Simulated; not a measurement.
# Band gap of WS2 (layers cut from the bulk crystal) from density functionals to GW, part 2 of 2

Wanted: a ladder of band gaps for WS2 (layers cut from the bulk crystal), from density functionals to G0W0.

Density functionals, hybrids and G0W0, plane waves, PAW. Known limits of the many-body steps: finite bands, screening cutoff and k mesh; no spin-orbit coupling in G0W0; screening cutoff under 40 eV in some runs.

So far. Step 3 (PBE+SOC on the 9×9×1 mesh): Over mesh and listed points the gap is 1.076 eV, from k = Γ to k = (0.167, 0.167, 0.000). The least direct gap found is 1.644 eV, at k = (0.333, 0.333, 0.000). On the 9×9×1 mesh alone the same run gives 1.177 eV, so that mesh misses an edge of PBE+SOC: 1.177 − 1.076 = +0.101 eV. PBE+SOC against PBE: 1.076 − 1.131 = −0.055 eV, with the same mesh, set of files (read in its fully relativistic form for the spin-orbit run) and cutoff, and both edges at the same k points.

## 5. G0W0@PBE, 9×9×1 mesh, 617 empty bands, screening to 70 eV, PAW set soft_1 files

G0W0 replaces the xc potential by a self-energy built once from the orbitals of the start. Levels are corrected in the window of bands that the input names, at points of the mesh.

This step: G0W0 on PBE, plane waves, PAW; PAW set soft_1.

input.yaml

```yaml
crystal:
  lattice:
    - [3.1561069924, 0.0, 0.0]
    - [-1.5780534962, 2.7332688324, 0.0]
    - [0.0, 0.0, 53.8]
  atoms:
    - { symbol: S, position: [0.6666666667, 0.3333333333, 0.3577893293] }
    - { symbol: W, position: [0.3333333333, 0.6666666667, 0.3870972833] }
    - { symbol: S, position: [0.6666666667, 0.3333333333, 0.4163693837] }
    - { symbol: S, position: [0.3333333333, 0.6666666667, 0.4707397701] }
    - { symbol: W, position: [0.6666666667, 0.3333333333, 0.5] }
    - { symbol: S, position: [0.3333333333, 0.6666666667, 0.5292602299] }
    - { symbol: S, position: [0.6666666667, 0.3333333333, 0.5836306163] }
    - { symbol: W, position: [0.3333333333, 0.6666666667, 0.6129027167] }
    - { symbol: S, position: [0.6666666667, 0.3333333333, 0.6422106707] }
  periodic: [true, true, false]
kpoints:
  mp_grid: { grid: [9, 9, 1] }
hamiltonian:
  xc: pbe
  pseudopotentials: { kind: paw, paw: { folder: soft_1 } }
scf:
  occupations: { method: fixed }
  convergence: { dr2_threshold: 1.0e-10 }
gw:
  n_empty_bands: 617
  ecut_chi: 70.0
  qp_bands: [v3, c3]
  qp_kpoints: band_edges
  screening: { model: contour_deformation }
```

Run with:

```sh
dft run input.yaml --threads 2 --pin off --max-ram 73728MiB --backend cuda --events-out ev --progress --plain --runs-dir out --devices 1 --max-vram 13GiB
```

Numbers of over 12 decimals in the logs are rounded to 6 here.

Log:

```text
GPUs: using 1 of 1 available (devices: 1).
[...]
GPU FFT provider: cuFFT
GPU libraries: cuBLAS 13.8.2, cuFFT 12.4.0, cuSOLVER 12.3.4
Crystal: 9 atoms, lattice volume = 464.105 Å³
Basis set: ecut = 420 eV, 8963 PW (Γ)
Bands: 48, of which v1, the nominal top of the filled ones, is band 39 counted from 1 (38 counted from 0)
Symmetry: 12 space group operations
[...]
k-points: 12 of 81 (time reversal used)
[...]
1    38     -5.7060   -19.0434     1.0869   -17.8744  0.7504    -5.7883    -5.7881  root
[...]
11    39     -5.6202   -18.9641     0.5771   -18.3543  0.7547    -5.6529    -5.6529  root
    11    40     -3.7674   -15.8481    -3.5104   -19.9093  0.7571    -3.2118    -3.2166  root
    11    41     -3.7546   -15.8442    -3.4989   -19.9141  0.7530    -3.1780    -3.1836  root
    11    42     -3.7545   -15.8476    -3.4989   -19.9176  0.7530    -3.1778    -3.1834  root
[key lines of the parts left out:]
SCF converged after 14 iterations
Free energy (F): -36577.432149 eV
Fermi energy:    -5.130418 eV
```

It took 1.9 min on 1 × NVIDIA H100 80GB HBM3 (shared by 6 runs) with 2 threads of AMD EPYC 7R13 (Zen 3), shared host; peak memory 3.4 GiB; 2.5 min of CPU time.

This step gave:

```
bands summed                                    : 656
plane waves in the screening matrix             : 601
G0W0 gap over the corrected points              : 1.718 eV
k of the valence top                            : 0, 0, 0
k of the conduction bottom                      : 0.1111, 0.2222, 0
starting gap on the mesh                        : 1.233 eV
Z at the valence top                            : 0.7543
Z at the conduction bottom                      : 0.7605
least direct G0W0 gap over the corrected points : 2.436 eV
```

Over 9 of 12 irreducible mesh points the G0W0 gap is 1.718 eV, from k = Γ to k = (0.111, 0.222, 0.000). The PBE gap of this run on the mesh is 1.233 eV. The two states that bound the G0W0 gap lie that far apart at the start, so the correction of the gap is 1.718 − 1.233 = +0.485 eV.

## 6. Gap and time by level

Each gap is the least one over the points named; times are wall times on shared hosts, not benchmarks. A G0W0 time includes the run's own self-consistent start. Runs with listed points see these and the mesh alone, so an edge that moves elsewhere is missed. Rows marked * are further runs, not shown as steps, whose inputs differ from the G0W0 step on the same start in the columns given; solver thresholds can differ too.

```csv
level,mesh,"files, cutoff","bands summed, screening",points,gap (eV),valence top,conduction bottom,least direct gap (eV),time
PBE,9×9×1,"soft_1 PAW, 420 eV",-,mesh and path,1.131,Γ,"(0.167, 0.167, 0.000)",1.853,7 s
PBE+SOC,9×9×1,"soft_1 PAW, 420 eV",-,mesh and listed points,1.076,Γ,"(0.167, 0.167, 0.000)",1.644,10 s
HSE06,9×9×1,"soft_1 PAW, 420 eV",-,mesh and listed points,1.672,Γ,"(0.167, 0.167, 0.000)",2.341,89 s
G0W0@PBE*,9×9×1,"soft_1 PAW, 420 eV","285, 38 eV",9 of 12 irreducible mesh points,1.670,Γ,"(0.111, 0.222, 0.000)",2.460,56 s
G0W0@PBE,9×9×1,"soft_1 PAW, 420 eV","656, 70 eV",9 of 12 irreducible mesh points,1.718,Γ,"(0.111, 0.222, 0.000)",2.436,1.9 min
```

## 7. Results

```yaml
pbe_over_mesh_and_path: 1.131 eV
pbe_soc_over_mesh_and_listed_points: 1.076 eV
hse06_over_mesh_and_listed_points: 1.672 eV
g0w0_pbe_656_bands_9x9x1_over_9_of_12_irreducible_mesh_points: 1.718 eV
known_limits: finite bands, screening cutoff and k mesh; no spin-orbit coupling in G0W0; screening cutoff under 40 eV in some runs
```

**Reading.** The rows run from 1.076 eV (PBE+SOC) to 1.718 eV (G0W0@PBE (656 bands, 9×9×1)). They differ in bands and screening cutoff of G0W0 and the points over which the gap was sought as well as in level, so only pairs that share these are like for like. PBE+SOC against PBE: 1.076 − 1.131 = −0.055 eV, with the same mesh, set of files (read in its fully relativistic form for the spin-orbit run) and cutoff, and both edges at the same k points. The spin-orbit run sees mesh and listed points alone, so its gap is an upper bound: the coupling can move an edge off these points, the more so as this crystal has no centre of inversion, and the change over the zone, its sign included where it is small, is not known. HSE06 against PBE: 1.672 − 1.131 = +0.541 eV, with the same mesh, files and cutoff, and both edges at the same k points. G0W0@PBE (656 bands, 9×9×1) moves the gap of its own start on the mesh by 1.718 − 1.233 = +0.485 eV, between the same two levels. Over mesh and path, PBE puts the conduction bottom at k = (0.167, 0.167, 0.000), where no G0W0 correction was computed. The G0W0 gap over the whole zone is therefore not known from this run; at its settings it can only be equal to or under the 1.718 eV found, and no correction is carried over from another point. For the start itself the gap is 1.131 eV over mesh and path and 1.233 eV on the mesh of the G0W0 run. What spin-orbit coupling does to the G0W0 levels was not computed, so no sum with the G0W0 gap is formed. For G0W0@PBE: from 285 bands and 38 eV to 656 bands and 70 eV the gap moves by 1.718 − 1.670 = +0.048 eV; bands and screening cutoff rise together, so their parts are not told apart. Two runs can't test a law of convergence, so the limit is not known. The G0W0 runs are scalar-relativistic. No pair of G0W0 runs that differ in the mesh alone is shown (9×9×1 is a supercell whose nearest images lie 28 Å apart), so the error from the mesh is not known here. G0W0 is shown with one set of atomic data (soft_1 PAW), so the error from the files is not known here. A screening cutoff under 40 eV is crude: G0W0@PBE with 285 bands at 38 eV.

[Paths, hosts, dates, memory and timing lines, banners, echoed tables and standing remarks are left out of the program output.]

[Logs are printed without paths, hosts, clocks, repeated set-up lines and the standing remarks that a program may print on its own settings, such as how far it seeks lower states.]

[Runs of the session that timed out or met a known fault of the program may be left out.]

[Cells called generated may have been cut or substituted from an entry of the Crystallography Open Database or the Materials Project.]

[Hosts, paths, dates, database ids (printed as entryN), source tags and the programs' standing remarks are cut or masked in the printed files.]
